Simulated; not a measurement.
**Polarisability and absorbance of two-dimensional MoSe2 (model structure)**

Aim: how much light one layer of MoSe2 (model structure) absorbs, and at which energies. The cell was made here by substitution or stacking, whether or not such a phase is known.

Method: DFT, PBE, plane-wave PAW, default files, scalar-relativistic, independent-particle optical response without local fields.

## (1) Starting point

The cell holds 3 atoms: 1 Mo and 2 Se. Its edges and angles: a = 3.406 Å, b = 3.406 Å, c = 30.369 Å, α = 90.0°, β = 90.0°, γ = 60.0°. All S replaced by Se in a single layer of MoS2. Vacuum lies along c. The height across the vacuum is the one that the program set for its solve, not the one typed.

## (2) Relaxation

The structure was built or cut out here, so it is relaxed before any spectrum is computed.

This step: DFT, PBE, plane-wave PAW, default files, scalar-relativistic, relaxation.

input.yaml reads:

```yaml
crystal:
  lattice:
    - [3.40621154, 0.0, 0.0]
    - [1.70310577, 2.94986573, 0.0]
    - [0.0, 0.0, 19.05749833]
  atoms:
    - { symbol: Mo, position: [0.33333333, 0.33333333, 0.5] }
    - { symbol: Se, position: [0.0, 0.0, 0.41383205] }
    - { symbol: Se, position: [0.66666667, 0.66666667, 0.58616795] }
  periodic: [true, true, false]
kpoints:
  mp_grid: { grid: [9, 9, 1] }
scf:
  occupations: { method: fermi_dirac, width: 0.05 }
hamiltonian:
  xc: pbe
  pseudopotentials: { kind: paw }
output:
  forces: true
  stress: true
relax:
  f_tol: 0.02
  max_steps: 50
  cell: {}
```

Launch:

```
$ dft run input.yaml --threads 4 --pin off --max-ram 8192MiB --backend cpu --events-out ev --progress --plain --runs-dir out
```

Numbers of over 12 decimals in the logs are rounded to 6 here.

What it wrote:

```text
Warning: crystal.periodic: the lattice vector that does not repeat stood 0.000° off the slab's normal, 19.057 Å along it as the deck builds it. The run solves the slab on a vector along the normal, 30.369 Å long, with every atom where it was (on the deck's vector they left 15.77 Å outside them, and the widest stretch free of ions among them is 1.64 Å). A fractional position that the run reports is one of the run's ce [...]
crystal.periodic: the lattice vector that does not repeat stood 0.000° off the slab's normal, 19.057 Å along it as the deck builds it. The run solves the slab on a vector along the normal, 30.369 Å long, with every atom where it was (on the deck's vector they left 15.77 Å outside them, and the widest stretch free of ions among them is 1.64 Å). A fractional position that the run reports is one of the run's cell, which [...]
Engine: dft, x86_64-unknown-linux-gnu
Pseudopotentials: kind: paw
Pseudopotential: Mo, paw, valence charge 14, recommended cutoff 420 eV (normal), Mo.paw
Pseudopotential: Se, paw, valence charge 16, recommended cutoff 420 eV (normal), Se.paw
Functional definition: PBE
  parameter kappa = 0.804
  parameter beta = 0.066725
  exchange = pbe_x(kappa = kappa, mu = beta*pi^2/3)
  correlation = pbe_c(beta = beta)
Crystal: 3 atoms, lattice volume = 305.139 Å³
Basis set: ecut = 420 eV, 5957 PW (Γ), exchange–correlation on 48×48×432 points (8 copies of the dense FFT grid, shifted against one another)
Bands: 28, of which v1, the nominal top of the filled ones, is band 23 counted from 1 (22 counted from 0)
Symmetry: 12 space group operations
Space group: P-3m1 (ITA 164), of the structure as read, at distance tolerance 6.7e-5 Å
k-points: 12 of 81
Non-local potential: Mo, projectors of the file, l = 0: 3, l = 1: 2, l = 2: 2, l = 3: 1
Non-local potential: Se, projectors of the file, l = 0: 2, l = 1: 2, l = 2: 3, l = 3: 1
PAW form: soft (Blöchl's): semilocal exchange-correlation on the pseudo side does not see the compensation charge
PAW one-centre angular grid: Mo, 590 points (default); XC on 64 Gauss nodes
PAW one-centre angular grid: Se, 590 points (default); XC on 64 Gauss nodes
Initial density: superposition of atomic densities (neutral atoms: chi_scale 0, normalization atom), corrected by the library's trained network
Initial wavefunctions: pseudopotential atomic-orbital guess
Functional: x = pbe(κ = 0.804, μ = 0.219515), c = pbe(β = 0.066725)
SCF iter   1: F=—  HF=-15895.461953 eV  |F-HF|=—  |Δ(HF+E_count)|=         —  Δρ=2.75e-3  dr2=1.34e-2  ethr=1.77e-3  ⟨swp⟩=12.5  Hψ=2140  notcnv=0
preconditioner: auto → LDOS  [insulator: Δε(μ)=0.259 eV  Ē_g=8.027 eV  σ=0.050 eV  W_gap=0.54  n_scr=18 (ndim 8)  ℏωp=9.0 eV  f_vac=0.769  D(μ)=0.82/eV (n_scr^D=6)  ε∞_Penn≈2.3  β→1.0]
SCF iter   2: F=—  HF=-15895.461016 eV  |F-HF|=—  |Δ(HF+E_count)|=   9.37e-4  Δρ=2.06e-3  dr2=1.88e-2  ethr=2.91e-5  ⟨swp⟩=3.6  Hψ=974  notcnv=0
SCF iter   3: F=—  HF=-15895.457818 eV  |F-HF|=—  |Δ(HF+E_count)|=   3.20e-3  Δρ=6.49e-4  dr2=3.50e-3  ethr=2.91e-5  ⟨swp⟩=3.1  Hψ=593  notcnv=0
SCF iter   4: F=—  HF=-15895.457435 eV  |F-HF|=—  |Δ(HF+E_count)|=   3.84e-4  Δρ=1.07e-4  dr2=3.95e-5  ethr=7.61e-6  ⟨swp⟩=2.7  Hψ=491  notcnv=0
SCF iter   5: F=—  HF=-15895.457394 eV  |F-HF|=—  |Δ(HF+E_count)|=   4.02e-5  Δρ=2.89e-5  dr2=4.69e-6  ethr=8.58e-8  ⟨swp⟩=4.2  Hψ=766  notcnv=0
SCF iter   6: F=-15895.457394 eV  HF=-15895.457394 eV  |F-HF|=1.53e-7  |Δ(HF+E_count)|=   6.08e-7  Δρ=5.37e-6  dr2=6.57e-8  ethr=2.17e-10  ⟨swp⟩=6.9  Hψ=1918  notcnv=0
SCF 1 converged in 6 iterations: F = -15895.457394 eV  dr2 = 6.57e-8
  greatest PAW one-centre occupation: 1.000 electrons in one spin orbital (limit 2), on the Se atom at site 2 (counted from 0), in its partial waves of l = 2
relax step   1: F+E_penalty+E_count = -15895.45739395 eV  Δ(F+E_penalty+E_count) = +0.000e0 eV  max|allowed force component| = 2.218e-1 eV/Å  Δτ_max = 0.0000 Å  P = -2.040 N/m  Ω = 305.139 Å³  fix = [c, alpha, beta]  reactions: c +0.000 N/m  (6 SCF iters, dr2 threshold 1.00e-7 eV, accepted)
Crystal: 3 atoms, lattice volume = 287.195 Å³
Basis set: ecut = 420 eV, 5705 PW (Γ), exchange–correlation on 48×48×432 points (8 copies of the dense FFT grid, shifted against one another)
Initial density: handed on by an earlier stage of this run
Initial wavefunctions: those handed on with the density
iter 1 solved again at ethr=3.09e-5 eV; its pass at ethr=3.10e-3 eV (dr2=1.42e-2 eV) is discarded
SCF iter   1: F=—  HF=-15895.523033 eV  |F-HF|=—  |Δ(HF+E_count)|=         —  Δρ=2.64e-3  dr2=1.57e-2  ethr=3.09e-5  ⟨swp⟩=3.6  Hψ=2475  notcnv=0
preconditioner: auto → LDOS  [insulator: Δε(μ)=0.214 eV  Ē_g=8.100 eV  σ=0.050 eV  W_gap=0.62  n_scr=18 (ndim 8)  ℏωp=9.3 eV  f_vac=0.761  D(μ)=0.87/eV (n_scr^D=6)  ε∞_Penn≈2.3  β→1.0]
SCF iter   2: F=—  HF=-15895.522748 eV  |F-HF|=—  |Δ(HF+E_count)|=   2.85e-4  Δρ=1.53e-3  dr2=9.01e-3  ethr=3.09e-5  ⟨swp⟩=3.0  Hψ=710  notcnv=0
SCF iter   3: F=—  HF=-15895.519649 eV  |F-HF|=—  |Δ(HF+E_count)|=   3.10e-3  Δρ=2.68e-4  dr2=2.64e-4  ethr=1.96e-5  ⟨swp⟩=3.0  Hψ=685  notcnv=0
SCF iter   4: F=—  HF=-15895.519676 eV  |F-HF|=—  |Δ(HF+E_count)|=   2.64e-5  Δρ=1.04e-4  dr2=5.71e-5  ethr=5.74e-7  ⟨swp⟩=3.1  Hψ=672  notcnv=0
SCF iter   5: F=—  HF=-15895.519668 eV  |F-HF|=—  |Δ(HF+E_count)|=   8.06e-6  Δρ=3.90e-5  dr2=3.97e-6  ethr=1.24e-7  ⟨swp⟩=3.5  Hψ=624  notcnv=0
SCF iter   6: F=-15895.519668 eV  HF=-15895.519667 eV  |F-HF|=2.01e-7  |Δ(HF+E_count)|=   2.58e-7  Δρ=1.16e-5  dr2=2.31e-7  ethr=6.52e-10  ⟨swp⟩=5.9  Hψ=1909  notcnv=0
SCF 2 converged in 6 iterations: F = -15895.519668 eV  dr2 = 2.31e-7
relax step   2: F+E_penalty+E_count = -15895.51966753 eV  Δ(F+E_penalty+E_count) = -6.227e-2 eV  max|allowed force component| = 2.936e-1 eV/Å  Δτ_max = 0.0901 Å  P = -1.231 N/m  Ω = 287.195 Å³  energy of the carried Pulay correction = +4.848e-4 eV  fix = [c, alpha, beta]  reactions: c -0.000 N/m  (6 SCF iters, dr2 threshold 3.00e-7 eV, accepted)
Crystal: 3 atoms, lattice volume = 284.354 Å³
Basis set: ecut = 420 eV, 5681 PW (Γ), exchange–correlation on 48×48×432 points (8 copies of the dense FFT grid, shifted against one another)
iter 1 solved again at ethr=9.11e-6 eV; its pass at ethr=3.10e-3 eV (dr2=4.19e-3 eV) is discarded
SCF iter   1: F=—  HF=-15895.528206 eV  |F-HF|=—  |Δ(HF+E_count)|=         —  Δρ=6.65e-4  dr2=4.29e-3  ethr=9.11e-6  ⟨swp⟩=4.0  Hψ=2257  notcnv=0
preconditioner: auto → LDOS  [insulator: Δε(μ)=0.239 eV  Ē_g=8.172 eV  σ=0.050 eV  W_gap=0.64  n_scr=18 (ndim 8)  ℏωp=9.3 eV  f_vac=0.763  D(μ)=0.82/eV (n_scr^D=6)  ε∞_Penn≈2.3  β→1.0]
SCF iter   2: F=—  HF=-15895.528509 eV  |F-HF|=—  |Δ(HF+E_count)|=   3.03e-4  Δρ=8.37e-4  dr2=7.10e-3  ethr=9.11e-6  ⟨swp⟩=2.7  Hψ=501  notcnv=0
SCF iter   3: F=—  HF=-15895.527729 eV  |F-HF|=—  |Δ(HF+E_count)|=   7.80e-4  Δρ=5.65e-5  dr2=6.98e-6  ethr=9.11e-6  ⟨swp⟩=2.9  Hψ=523  notcnv=0
SCF iter   4: F=—  HF=-15895.527717 eV  |F-HF|=—  |Δ(HF+E_count)|=   1.18e-5  Δρ=1.71e-5  dr2=6.92e-7  ethr=6.52e-10  ⟨swp⟩=9.5  Hψ=1939  notcnv=0
SCF iter   5: F=-15895.527718 eV  HF=-15895.527718 eV  |F-HF|=5.18e-8  |Δ(HF+E_count)|=   3.48e-7  Δρ=4.74e-6  dr2=3.62e-8  ethr=6.52e-10  ⟨swp⟩=6.0  Hψ=1335  notcnv=0
SCF 3 converged in 5 iterations: F = -15895.527718 eV  dr2 = 3.62e-8
relax step   3: F+E_penalty+E_count = -15895.52771777 eV  Δ(F+E_penalty+E_count) = -8.050e-3 eV  max|allowed force component| = 2.470e-2 eV/Å  Δτ_max = 0.0129 Å  P = -0.067 N/m  Ω = 284.354 Å³  energy of the carried Pulay correction = +5.643e-4 eV  fix = [c, alpha, beta]  reactions: c -0.000 N/m  (5 SCF iters, dr2 threshold 3.00e-7 eV, accepted)
[...]
relax step   4: F+E_penalty+E_count = -15895.52776068 eV  Δ(F+E_penalty+E_count) = -4.291e-5 eV  max|allowed force component| = 2.276e-3 eV/Å  Δτ_max = 0.0021 Å  P = -0.005 N/m  Ω = 284.391 Å³  energy of the carried Pulay correction = +5.632e-4 eV  fix = [c, alpha, beta]  reactions: c -0.000 N/m  (4 SCF iters, dr2 threshold 3.81e-8 eV, accepted)
Initial wavefunctions: pseudopotential atomic-orbital guess (no wavefunctions were taken with the density)
iter 1 solved again at ethr=3.07e-7 eV; its pass at ethr=3.10e-3 eV (dr2=1.41e-4 eV) is discarded
SCF iter   1: F=—  HF=-15895.527202 eV  |F-HF|=—  |Δ(HF+E_count)|=         —  Δρ=4.29e-5  dr2=7.45e-7  ethr=3.07e-7  ⟨swp⟩=6.5  Hψ=3546  notcnv=0
preconditioner: auto → LDOS  [insulator: Δε(μ)=0.234 eV  Ē_g=8.183 eV  σ=0.050 eV  W_gap=0.64  n_scr=18 (ndim 8)  ℏωp=9.3 eV  f_vac=0.763  D(μ)=0.82/eV (n_scr^D=6)  ε∞_Penn≈2.3  β→1.0]
SCF iter   2: F=—  HF=-15895.527186 eV  |F-HF|=—  |Δ(HF+E_count)|=   1.52e-5  Δρ=7.05e-6  dr2=1.60e-7  ethr=1.62e-9  ⟨swp⟩=4.2  Hψ=861  notcnv=0
SCF iter   3: F=—  HF=-15895.527186 eV  |F-HF|=—  |Δ(HF+E_count)|=   2.11e-7  Δρ=3.33e-6  dr2=6.87e-8  ethr=3.48e-10  ⟨swp⟩=3.0  Hψ=751  notcnv=0
SCF iter   4: F=—  HF=-15895.527186 eV  |F-HF|=—  |Δ(HF+E_count)|=   1.42e-8  Δρ=1.11e-6  dr2=5.37e-9  ethr=1.49e-10  ⟨swp⟩=4.0  Hψ=781  notcnv=0
SCF iter   5: F=—  HF=-15895.527186 eV  |F-HF|=—  |Δ(HF+E_count)|=   1.52e-9  Δρ=2.47e-7  dr2=5.34e-11  ethr=1.17e-11  ⟨swp⟩=3.2  Hψ=698  notcnv=0
SCF iter   6: F=-15895.527186 eV  HF=-15895.527186 eV  |F-HF|=6.18e-11  |Δ(HF+E_count)|=  1.58e-10  Δρ=4.92e-8  dr2=1.10e-11  ethr=1.00e-12  ⟨swp⟩=11.1  Hψ=2306  notcnv=0
SCF 5 converged in 6 iterations: F = -15895.527186 eV  dr2 = 1.10e-11
relax step   5: F+E_penalty+E_count = -15895.52718616 eV  Δ(F+E_penalty+E_count) = +5.745e-4 eV  max|allowed force component| = 2.479e-3 eV/Å  Δτ_max = 0.0000 Å  P = -0.004 N/m  Ω = 284.391 Å³  fix = [c, alpha, beta]  reactions: c -0.000 N/m  stress off target by 4.21e-3 N/m on what of the cell is left free  SCF on the basis re-selected at this cell (its energy is not comparable with the rows above)  (6 SCF iters)
basis re-selected at this cell: Δ(F+E_penalty+E_count) = +5.745e-4 eV, ΔP = +0.001 N/m vs the last step (what re-selecting the basis moved, of the pressure what is left beyond the Pulay correction that the steps carried, after the strain that the cell walked since its last selection, with what the two solves' SCF thresholds leave and, on support functions, any second-order correction that the steps lacked; it is no m [...]
SCF converged after 6 iterations
Free energy (F): -15895.527186 eV
Harris-Foulkes:  -15895.527186 eV  (|F-HF|=6.18e-11)
Internal energy: -15895.520235 eV  (E = F + TS)
E sigma→0 (E₀):  -15895.523711 eV
Entropy (-TS):   -0.006951 eV (-2.317 meV/atom)
Fermi energy:    -4.606860 eV
--- Per-component energies (eV) ---
  E_band       = -1612.736085
  E_kinetic    = 677.518346
  E_local      = -125146.400657  (includes V_loc(G=0)·N_el)
  E_nonlocal   = -1047.360593
  E_hartree    = 62017.889292
  E_xc         = -391.693565
  E_vxc        = -425.102255  (∫ρ·V_xc dr)
  E_paw        = -7024.515717  (= ΣΔE_a)
  E_vpaw       = 292.832154  (= ΣTr[D̂ρ^β])
  E_aug_tail   = -0.001124  (compensation charges beyond the density's cutoff)
  E_ewald      = 55019.043783
  E_smearing   = -0.006951  (= −TS)
  E_closure    = 0.000000  (closes the sum)
  Σ components = -15895.527186   (vs F -15895.527186, Δ=0.00e0)
--- Forces (eV/Å), atoms counted from 1 ---
  atom   1  Mo    -0.00000000    -0.00000000     0.00000000
  atom   2  Se     0.00000000    -0.00000000    -0.00247903
  atom   3  Se    -0.00000000     0.00000000     0.00247903
  max |Σ_I F_I| component: 2.31e-18 eV/Å
--- 2D stress c σ (N/m, compression-positive) ---
       -0.004213       0.000000       0.000000
       -0.000000      -0.004213      -0.000000
        0.000000      -0.000000      -0.000000
  P = ½ c Tr σ = -0.0042 N/m
--- Relaxed structure (4 steps of the walk, 4 accepted, 1 SCFs on fresh bases) ---
  F+E_penalty+E_count = -15895.52718616 eV   max|allowed force component| = 2.479e-3 eV/Å   (the final SCF, on the basis selected at the relaxed cell)
  cell:  # Å, volume = 284.3911 Å³
    - [3.288368, 0, 0]
    - [1.644184, 2.847811, 0]
    - [0, 0, 30.368582]
  atoms:
    - { symbol: Mo, position: [0.333333, 0.333333, 0.313770] }
    - { symbol: Se, position: [0, 0, 0.257222] }
    - { symbol: Se, position: [0.666667, 0.666667, 0.370318] }
```

Wall time 13 s (4 threads of Intel Xeon Platinum 8488C (Sapphire Rapids), shared host); peak memory 0.78 GiB; 25 s of CPU time.

With the open boundary the program solves in a cell lengthened to 30.4 Å along the normal; volumes below are of that cell.

Relaxation path:

```
step  energy less that of the first step (eV)  largest force component (eV/Å)  volume (Å³)
   1                                   0.0000                          0.2218       305.14
   2                                  -0.0623                          0.2936       287.20
   3                                  -0.0703                          0.0247       284.35
   4                                  -0.0704                          0.0023       284.39
  5*                                  -0.0698                          0.0025       284.39
```

Relaxation steps marked * repeat the geometry before them on a plane-wave basis chosen anew for their cell, so energy and pressure can jump there.

Forces are held to the 12 operations that the run works with; a distortion that breaks them can't arise in this run.

```csv
cell as run,before,after,change
a (Å),3.406,3.288,-3.5 %
b (Å),3.406,3.288,-3.5 %
```

The atoms that moved most (Å, along periodic axes as changes of fractional coordinates times the final cell, across vacuum about the mean position):

```
atom     dx     dy      dz  length
 Se2  0.000  0.000  -0.075   0.075
 Se3  0.000  0.000   0.075   0.075
```

The relaxed structure:

```cif
data_structure
_symmetry_space_group_name_H-M 'P 1'
_symmetry_Int_Tables_number 1
_cell_length_a 3.2884
_cell_length_b 3.2884
_cell_length_c 30.3686
_cell_angle_alpha 90.000
_cell_angle_beta 90.000
_cell_angle_gamma 60.000
_cell_volume 284.39
loop_
_atom_site_label
_atom_site_type_symbol
_atom_site_fract_x
_atom_site_fract_y
_atom_site_fract_z
_atom_site_occupancy
Mo1 Mo 0.33333 0.33333 0.31377 1
Se2 Se 0.00000 0.00000 0.25722 1
Se3 Se 0.66667 0.66667 0.37032 1
```

The relaxation ends with a largest force component of 0.0025 eV/Å.

## (3) Ground state and bands

First the ground state: is it a metal or has it a gap?

This step: DFT, PBE, plane-wave PAW, default files, scalar-relativistic, ground state.

The cell differs from the one that the last finished run ended in (c 30.369 → 18.430 Å).

input.yaml reads:

```yaml
crystal:
  lattice:
    - [3.28836834, 0.0, 0.0]
    - [1.64418417, 2.8478105194, 0.0]
    - [0.0, 0.0, 18.43]
  atoms:
    - { symbol: Mo, position: [0.3333333333, 0.3333333333, 0.5] }
    - { symbol: Se, position: [0.0, 0.0, 0.4068212833] }
    - { symbol: Se, position: [0.6666666667, 0.6666666667, 0.5931787167] }
kpoints:
  mp_grid: { grid: [9, 9, 1] }
  band_path:
    path:
      - [0.0, 0.0, 0.0]
      - [0.0, -0.5, 0.0]
      - [0.33333333, -0.33333333, 0.0]
      - [0.0, 0.0, 0.0]
    npoints: 20
scf:
  occupations: { method: fermi_dirac, width: 0.05 }
  n_extra_bands: 7
hamiltonian:
  xc: pbe
  pseudopotentials: { kind: paw }
output:
  forces: true
  stress: true
  populations: true
  write_bands: true
```

What it wrote:

```text
[...]
Crystal: 3 atoms, lattice volume = 172.590 Å³
Basis set: ecut = 420 eV, 3445 PW (Γ), exchange–correlation on 48×48×250 points (8 copies of the dense FFT grid, shifted against one another)
Bands: 30, of which v1, the nominal top of the filled ones, is band 23 counted from 1 (22 counted from 0)
Symmetry: 12 space group operations
[...]
k-points: 12 of 81
[...]
SCF iter   1: F=—  HF=-15895.527067 eV  |F-HF|=—  |Δ(HF+E_count)|=         —  Δρ=2.05e-3  dr2=8.38e-3  ethr=1.77e-3  ⟨swp⟩=8.8  Hψ=1747  notcnv=0  defer=4
[...]
SCF iter   7: F=-15895.527184 eV  HF=-15895.527184 eV  |F-HF|=5.53e-9  |Δ(HF+E_count)|=   7.26e-8  Δρ=9.15e-7  dr2=9.89e-10  ethr=6.49e-11  ⟨swp⟩=5.6  Hψ=1364  notcnv=0
SCF 1 converged in 7 iterations: F = -15895.527184 eV  dr2 = 9.89e-10
[...]
NSCF: frozen V_eff on 61 k-points
SCF converged after 7 iterations
an eigenvalue changed by more than its tolerance at an iteration that met the thresholds in force, so the SCF went on 1 time: the last check found none over its tolerance
Free energy (F): -15895.527184 eV
[...]
Internal energy: -15895.520233 eV  (E = F + TS)
E sigma→0 (E₀):  -15895.523709 eV
Entropy (-TS):   -0.006951 eV (-2.317 meV/atom)
Fermi energy:    1.503964 eV
[...]
--- Forces (eV/Å), atoms counted from 1 ---
  atom   1  Mo    -0.00000000     0.00000000     0.00000000
  atom   2  Se    -0.00000000    -0.00000000    -0.00248084
  atom   3  Se    -0.00000000     0.00000000     0.00248084
  max |Σ_I F_I| component: 4.63e-18 eV/Å
--- Stress (GPa, compression-positive) ---
       -0.002280       0.000000       0.000000
        0.000000      -0.002280       0.000000
        0.000000       0.000000       0.007937
  P = ⅓ Tr σ = 0.0011 GPa (0.011 kbar)
--- Band table (eV; the first three rows and the last of 12) ---
  k-point 0: bands = [... 19 lower, -1.4321, 0.3293, 0.7775, 0.7775, 2.0244, 2.0244, 4.7802, 4.7802, ... 3 higher]
  k-point 1: bands = [... 19 lower, -0.8614, -0.0867, 0.4016, 0.4481, 1.8604, 2.3027, 4.0075, 4.6515, ... 3 higher]
  k-point 2: bands = [... 19 lower, -1.4036, -0.6580, 0.0563, 0.1953, 1.8755, 2.4745, 3.5489, 4.5563, ... 3 higher]
  k-point 11: bands = [... 19 lower, -2.2307, -2.1119, -2.1119, 1.8531, 1.8531, 2.3803, 4.3888, 4.3888, ... 3 higher]
--- Löwdin populations: 3 sites ---
  site symbol       q [e]
     0     Mo     13.7263
     1     Se     16.0548
     2     Se     16.0548
  spilling = 0.003568 (of n_electrons = 46.000000)
```

The job ended after 2 s (4 threads; peak memory 0.66 GiB; 7.1 s of CPU time).

The column dr2 measures how far the density is from self-consistency, as an energy; F and HF (Harris–Foulkes) agree once it is small.

Read-outs, printed or worked out from the files:

| Property | Result |
| --- | --- |
| free energy | -15895.5272 eV |
| Fermi energy | 1.504 eV |
| electrons | 46 |
| symmetry operations | 12 |
| gap on the path | 0 eV |

There are states at the Fermi level within the smearing, so the occupations stay smeared and the carriers get a Drude term.

Electronic bands along the path, in eV, zero at the Fermi level; # counts the bands kept:

| point | #4 | #5 | #6 | #7 | #8 | #9 | #10 | #11 |
| --- | --- | --- | --- | --- | --- | --- | --- | --- |
| Γ | -2.94 | -1.18 | -0.73 | -0.73 | 0.52 | 0.52 | 3.28 | 3.28 |
| halfway | -2.94 | -2.27 | -1.45 | -1.44 | 0.43 | 0.97 | 2.15 | 3.06 |
| M | -3.39 | -2.66 | -2.07 | -1.11 | 1.02 | 1.51 | 3.18 | 3.72 |
| halfway | -3.80 | -3.40 | -2.79 | -0.58 | 0.93 | 1.33 | 2.30 | 3.59 |
| K | -3.73 | -3.62 | -3.62 | 0.35 | 0.35 | 0.88 | 2.88 | 2.88 |
| halfway | -3.22 | -2.81 | -1.94 | -0.72 | 0.12 | 1.04 | 2.10 | 2.92 |
| Γ | -2.94 | -1.18 | -0.73 | -0.73 | 0.52 | 0.52 | 3.28 | 3.28 |

(Continued in part 2 of 2.)

[Logs are printed without paths, hosts, clocks, repeated set-up lines and the standing remarks that a program may print on its own settings, such as how far it seeks lower states.]

[Hosts, paths, dates, database ids (printed as entryN), source tags and the programs' standing remarks are cut or masked in the printed files.]
